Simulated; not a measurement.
# LiLaO2 (P2_1/c): H_O, q = −1, part 2 of 2

How does the lattice of LiLaO2 (P2_1/c) respond to H_O at charge −1, and which states lie at the filling edge? The model is a cell of 64 host atoms with 1 O taken out and 1 H put in.

Plane-wave PAW DFT, PBEsol; relaxation and single points of a defect supercell at fixed charge in a uniform background.

So far: The structure; Geometry, PBEsol.

## Step 3: Levels and charges at this geometry

Level of this step: plane-wave PAW DFT, PBEsol; single point of a charged defect supercell on the structure relaxed with PBEsol.

The relaxed structure is kept and the sampling changed to a 2×2×2 shifted mesh. This run also reports how far each state near the gap is spread.

The sampling is now a 2×2×2 shifted mesh.

Input file qm1.point/input.yaml:

```yaml
crystal:
  checkpoint: "../qm1.relax.run"
  host: checkpoint
total_charge: -1
basis:
  ecutwfc: 420
  xc_grid: 2
hamiltonian:
  xc: pbesol
kpoints:
  mp_grid: { grid: [2, 2, 2], shift: [0.5, 0.5, 0.5] }
scf:
  occupations: { method: fermi_dirac, width: 0.01 }
  max_iter: 100
output:
  forces: true
  eigenvalues: true
  charged_corrections:
    epsilon: [4.5, 4.58, 4.51]
    static_epsilon: [[20.94, 0.0, 1.74], [0.0, 19.87, 0.0], [1.74, 0.0, 23.55]]
    defect_position: [0.416717, 0.315001, 0.528692]
  eigenstates: { localisation: true }
  populations: true
  band_densities: [{ bands: [v1, v1] }, { bands: [c1, c1] }]
  write_density: true
  write_potential: true
  volumetric_format: npy
checkpoint:
  read: "../qm1.relax.run"
  write: "../qm1.point.run"
  compress: false
  write_wavefunctions: false
  write_every: 100000
```

Command:

```bash
> dft run input.yaml --threads 4 --pin off --max-ram 7536MiB --backend cpu --events-out ev --progress --plain --runs-dir out
```

Numbers of over 12 decimals in the logs are rounded to 6 here.

The log of the run:

```text
[...]
crystal.checkpoint: the structure is that of <dir>, a `relax` run, at its step 13: its result, under pbesol at a charge of -1 e; 64 atoms read, 0 with a starting moment; crystal.structure_sha256 for this input is
La: projections on atomic orbitals take those of the free atom [Kr 4d10] 4f0 5s2 5p6 5d1 6s2, of charge +0.00 (hamiltonian.pseudopotentials.projection_atoms); the dataset's partial waves leave at most 1.9e-5 of an orbital's norm unspanned inside its sphere
[...]
Crystal: 64 atoms, lattice volume = 819.245 Å³
Basis set: ecut = 420 eV, 16015 PW (Γ), exchange–correlation on 150×128×150 points (8 copies of the dense FFT grid, shifted against one another)
Bands: 270, of which v1, the nominal top of the filled ones, is band 206 counted from 1 (205 counted from 0)
Symmetry: 1 space group operations
[...]
k-points: 4 of 8 (time reversal used)
[...]
SCF iter   7: F=-119316.462441 eV  HF=-119316.462441 eV  |F-HF|=3.13e-8  |Δ(HF+E_count)|=   4.58e-8  Δρ=2.71e-6  dr2=5.66e-8  ethr=2.43e-11  ⟨swp⟩=17.2  Hψ=8720  notcnv=0
SCF 1 converged in 7 iterations: F = -119316.462441 eV  dr2 = 5.66e-8
[...]
SCF converged after 7 iterations
Free energy (F): -119316.462441 eV
[...]
Internal energy: -119316.462441 eV  (E = F + TS)
E sigma→0 (E₀):  -119316.462441 eV
Fermi energy:    12.123203 eV
[...]
--- Forces (eV/Å), atoms counted from 1 ---
  atom   1  Li    -0.01079682    -0.00754242    -0.00905040
  atom   2  Li     0.00217645     0.00437706     0.00105710
  [... 4 atoms left out ...]
  atom   7  Li     0.00829867     0.01429499     0.01136700
  [... 4 atoms left out ...]
  atom  12  Li     0.01504426     0.00184137     0.00284382
  [... 4 atoms left out ...]
  atom  17  La     0.03269924     0.00187399    -0.00996666
  [... 5 atoms left out ...]
  atom  23  La    -0.04169247     0.01587699     0.03985469
  [... 1 atom left out ...]
  atom  25  La    -0.01112796    -0.03413005    -0.02505190
  [... 14 atoms left out ...]
  atom  40  O     -0.02983320    -0.02147862     0.00952643
  [... 1 atom left out ...]
  atom  42  O      0.02216503     0.00576002     0.00801890
  [... 6 atoms left out ...]
  atom  49  O     -0.02314552     0.00958256     0.01696359
  [... 7 atoms left out ...]
  atom  57  H      0.00455333    -0.00496090     0.00354896
  [... 7 atoms left out ...]
  max |Σ_I F_I| component: 2.19e-5 eV/Å
--- Charged-cell corrections in eV (Makov–Payne, q = -1.000 e, ε = [4.500, 4.580, 4.510] of the electrons, [[20.940, 0.000, 1.740], [0.000, 19.870, 0.000], [1.740, 0.000, 23.550]] with the ions) ---
[...]
F Makov-Payne    = n/a  (the rows are of the electrons' constant alone; dft place-levels tells what screens the charge)
[...]
--- Band table (eV) ---
[...]
[... further k-points left out ...]
--- Löwdin populations: 64 sites ---
  site symbol       q [e]
     0     Li      2.3441
     1     Li      2.2612
  [... 4 atoms left out ...]
     6     Li      2.2760
  [... 4 atoms left out ...]
    11     Li      2.2762
  [... 4 atoms left out ...]
    16     La     10.3534
  [... 5 atoms left out ...]
    22     La     10.4640
  [... 1 atom left out ...]
    24     La     10.3899
  [... 14 atoms left out ...]
    39      O      6.6638
  [... 1 atom left out ...]
    41      O      6.6529
  [... 6 atoms left out ...]
    48      O      6.7357
  [... 7 atoms left out ...]
    56      H      1.2286
  [... 7 atoms left out ...]
  spilling = 0.004643 (of n_electrons = 412.000000)
--- Band densities, each state counted as filled ---
  window                                       electrons  max residual (eV)  cut levels
  bands: [v1, v1]                               2.000000             3.4e-9           0
  bands: [c1, c1]                               2.000000             1.3e-4           0
```

It took 63 s on 4 threads of Intel Xeon Platinum 8259CL at 2.50GHz (Skylake/Cascade Lake), shared host; peak memory 4.2 GiB; 4 min of CPU time.

Under PBEsol at a 2×2×2 shifted mesh the largest force component on this structure is 0.05 eV/Å.

States next to the filling edge at the first k-point, on the run's own zero (eigenstates.tsv). The participation number counts the atoms that a state is spread over, of 64; bands count from 0.

```
spin  band  energy (eV)  occupation  participation  largest share on  share
both   200        8.273        2.00           27.9               O62   0.07
both   201        8.300        2.00           28.2               O60   0.07
both   202        8.334        2.00           27.1               H57   0.12
both   203        8.416        2.00           25.9               O61   0.09
both   204        8.469        2.00           30.0               O58   0.06
both   205       11.826        2.00           15.0               Li1   0.15
both   206       12.546        0.00           41.6              La25   0.06
both   207       12.582        0.00           42.7              La25   0.05
both   208       12.608        0.00           40.6              La32   0.05
both   209       12.662        0.00           30.8              La30   0.07
both   210       12.742        0.00           35.7              La17   0.06
```

Under PBEsol at the first k-point of a 2×2×2 shifted mesh, the highest filled state is spread over 15 of 64 atoms, and the lowest empty one, 0.72 eV above it, is spread over 42 of 64 atoms.

Valence electrons by atom (Löwdin), nearest atoms first, with the excess over far atoms of the same element, which can also hold differences between inequivalent host sites (the log counts sites from 0):

```
atom  distance from the centre (Å)  electrons  excess
 H57                          0.44      1.229       -
 Li1                          2.08      2.344   0.085
 Li7                          2.18      2.276   0.017
La23                          2.38     10.464   0.185
La25                          2.42     10.390   0.110
La17                          2.51     10.353   0.074
Li12                          2.91      2.276   0.017
 O40                          2.98      6.664  -0.042
```

Smooth density of the highest filled band in the ac plane at fractional y = 0.315, through the centre, with atoms of Li and La and O and H within 0.45 Å of it.

Values in Å⁻³, 13 rows by 16 columns, each cell a mean:
```
0.001 0.001 0.000 0.000 0.001 0.001 0.001 0.001 0.001 0.000 0.000 0.000 0.000 0.000 0.002 0.000
0.001 0.000 0.000 0.000 0.001 0.001 0.001 0.002 0.001 0.000 0.000 0.000 0.000 0.000 0.000 0.001
0.000 0.000 0.000 0.000 0.000 0.000 0.000 0.000 0.001 0.000 0.000 0.002 0.003 0.001 0.000 0.001
0.001 0.001 0.001 0.000 0.000 0.002 0.004 0.008 0.009 0.006 0.004 0.020 0.011 0.001 0.004 0.001
0.002 0.001 0.001 0.000 0.002 0.009 0.020 0.025 0.023 0.024 0.015 0.022 0.004 0.001 0.003 0.002
0.001 0.000 0.000 0.000 0.002 0.006 0.013 0.010 0.009 0.015 0.022 0.019 0.005 0.001 0.001 0.003
0.000 0.000 0.000 0.001 0.004 0.010 0.021 0.040 0.063 0.040 0.006 0.009 0.004 0.004 0.002 0.002
0.001 0.000 0.000 0.002 0.009 0.026 0.057 0.078 0.072 0.027 0.001 0.001 0.000 0.001 0.001 0.001
0.000 0.000 0.000 0.000 0.004 0.014 0.031 0.047 0.033 0.006 0.002 0.000 0.000 0.001 0.000 0.000
0.000 0.000 0.000 0.004 0.010 0.007 0.004 0.006 0.003 0.004 0.003 0.000 0.000 0.000 0.000 0.000
0.001 0.002 0.001 0.007 0.006 0.008 0.011 0.001 0.003 0.003 0.001 0.000 0.000 0.000 0.000 0.000
0.001 0.003 0.002 0.002 0.001 0.005 0.006 0.001 0.003 0.001 0.000 0.000 0.000 0.000 0.001 0.001
0.000 0.001 0.001 0.003 0.003 0.004 0.002 0.002 0.001 0.000 0.000 0.000 0.000 0.000 0.005 0.002
```
Columns run along a (11.0 Å), rows up along c (11.0 Å). Atoms in or near the plane, at fractional coordinates: Li at (0.34, 0.34), Li at (0.83, 0.84), La at (0.62, 0.57), O at (0.38, 0.17), O at (0.89, 0.67), H at (0.42, 0.57), O at (0.91, 0.03).

Smooth density of the lowest empty band in the ac plane at fractional y = 0.315, through the centre, with atoms of Li and La and O and H within 0.45 Å of it.

Values in units of 1e-2 Å⁻³, 13 rows by 16 columns, each cell a mean:
```
0.3 0.4 0.1 0.1 0.2 0.6 0.5 0.7 0.5 0.2 0.0 0.1 0.2 0.1 0.2 0.1
0.3 0.1 0.0 0.1 0.1 0.3 0.3 0.5 0.4 0.2 0.0 0.0 0.1 0.1 0.1 0.2
0.1 0.1 0.1 0.0 0.0 0.1 0.1 0.2 0.2 0.1 0.0 0.1 0.1 0.0 0.1 0.1
0.2 0.6 0.5 0.1 0.0 0.1 0.0 0.1 0.1 0.1 0.1 0.3 0.3 0.2 0.6 0.3
0.6 0.7 0.4 0.1 0.1 0.2 0.1 0.1 0.2 0.6 1.1 0.8 0.4 0.5 0.6 0.2
0.7 0.3 0.1 0.0 0.1 0.1 0.1 0.1 0.3 0.8 0.7 0.8 0.3 0.2 0.1 0.6
0.2 0.1 0.0 0.1 0.1 0.1 0.0 0.1 0.2 0.3 0.4 0.3 0.2 0.5 0.4 0.3
0.5 0.2 0.0 0.1 0.1 0.1 0.1 0.2 0.3 0.2 0.1 0.1 0.2 0.4 0.4 0.5
0.2 0.1 0.0 0.0 0.0 0.1 0.1 0.2 0.2 0.1 0.0 0.0 0.1 0.3 0.2 0.2
0.0 0.0 0.0 0.2 0.2 0.1 0.1 0.1 0.1 0.4 0.3 0.1 0.0 0.1 0.0 0.0
0.1 0.2 0.2 0.6 0.4 0.5 0.7 0.1 0.4 0.7 0.4 0.1 0.1 0.1 0.1 0.0
0.2 0.6 0.5 0.4 0.1 0.3 0.2 0.3 0.6 0.4 0.1 0.0 0.1 0.1 0.2 0.1
0.1 0.2 0.2 0.1 0.2 0.3 0.2 0.3 0.2 0.0 0.0 0.1 0.1 0.0 0.6 0.2
```
Columns run along a (11.0 Å), rows up along c (11.0 Å). Atoms in or near the plane, at fractional coordinates: Li at (0.34, 0.34), Li at (0.83, 0.84), La at (0.62, 0.57), O at (0.38, 0.17), O at (0.89, 0.67), H at (0.42, 0.57), O at (0.91, 0.03).

Valence density in the ac plane at fractional y = 0.315, through the centre, with atoms of Li and La and O and H within 0.45 Å of it. It is the smooth field of the valence electrons, not physical close to the nuclei.

Ten steps, logarithmic in the rise over the least value, from '_' (0.0 e/Å³) to '@' (6.5 e/Å³), each cell a mean:
```
....::::::::::....::++**####**++--::::::::::::..::--++####++--
____..::------::::--++********==..................::--==--::..
____..--======--::::==++++++--..______..........::++##==..____
__..::--====--::..::------::..______..::----::::**@@@@++..____
....::----::::..::----::..________..::--====--::++%%**::::::..
::::::::::....::------::..________..::--==--::....::::==++==--
::......____..::::::::..__________..::--------::..--++%%%%##++
::__________..........__............--==++++++----++%%@@@@##==
..________........__....::----::::--++****##**==--++##%%##++--
::......::----::......--==**++----==**######**==::--++++==--::
==::::::======--::..::--++**==::--++********==::..::::====++++
++--::--====--::::..::------::::::==++++++==::....::==********
==::::::----::..........::......::::----::::::....--++######**
--............________................::------::::==********++
..______........__..--==::..........::--====--::::--++++++==::
______..::--::::..**@@%%--........::::--====--::::::----::..__
____..::====--::::##@@**::........::------::::::::----::..____
____::--==----::..------====--::::::::::......::------..______
__....::------::..::==##%%##++--::......____..::::::::..______
....::--++++++==--==##@@@@%%++::..__________........________..
::::==********++--==##@@%%**--..________..........____..::----
====++**####**==----++++++----::......::::--::::....::==****++
====********++--..::::--==++++==--::::--====--::::::==##@@@@##
----++++++==--......--++******++--::----==----::::--**@@@@@@**
```
Columns run along a (11.0 Å), rows up along c (11.0 Å). Atoms in or near the plane, at fractional coordinates: Li at (0.34, 0.34), Li at (0.83, 0.84), La at (0.62, 0.57), O at (0.38, 0.17), O at (0.89, 0.67), H at (0.42, 0.57), O at (0.91, 0.03).

## Step 4: Summary of results

* charge: −1
* total moment: none, the run has no spin polarisation
* energy gained in the first finished relaxation of this state as set up: 0.98 eV, from the randomly displaced start
* largest displacement from the ideal sites: 0.44 Å
* neighbours of H57: Li 1.79, La 2.39, La 2.41, La 2.47, Li 2.50, O 2.85 Å
* move of H57 off its site: 0.44 Å
* highest filled state at the first k-point: spread over 15 of 64 atoms
* lowest empty state at the first k-point: 0.72 eV above it, spread over 42 of 64 atoms

At charge −1 the cell relaxes by 0.98 eV from its start (a figure that depends in part on that start) in its first finished relaxation; after the last one (PBEsol) atoms stand up to 0.44 Å from the ideal sites; at the first k-point the highest filled state is spread over 15 of 64 atoms and the lowest empty one lies 0.72 eV above it. The energy fell by 0.983 eV from the randomly displaced start; against the sites as typed, H57 ends farthest off, by 0.44 Å, once the mean shift is taken out. Keep in mind: PBEsol makes the gap too small and tends to spread out bound carriers; spin–orbit coupling, which can matter with heavy atoms, is left out.

[Logs are printed without paths, hosts, clocks, repeated set-up lines and the standing remarks that a program may print on its own settings, such as how far it seeks lower states.]

[Hosts, paths, dates, database ids (printed as entryN), source tags and the programs' standing remarks are cut or masked in the printed files.]

[A defect's name tells the site on which it was built; relaxed atoms can leave that site.]

[For some hosts the program warned that the k-mesh of the response run may be too coarse for force constants and the static dielectric constant; such warnings are not shown here.]
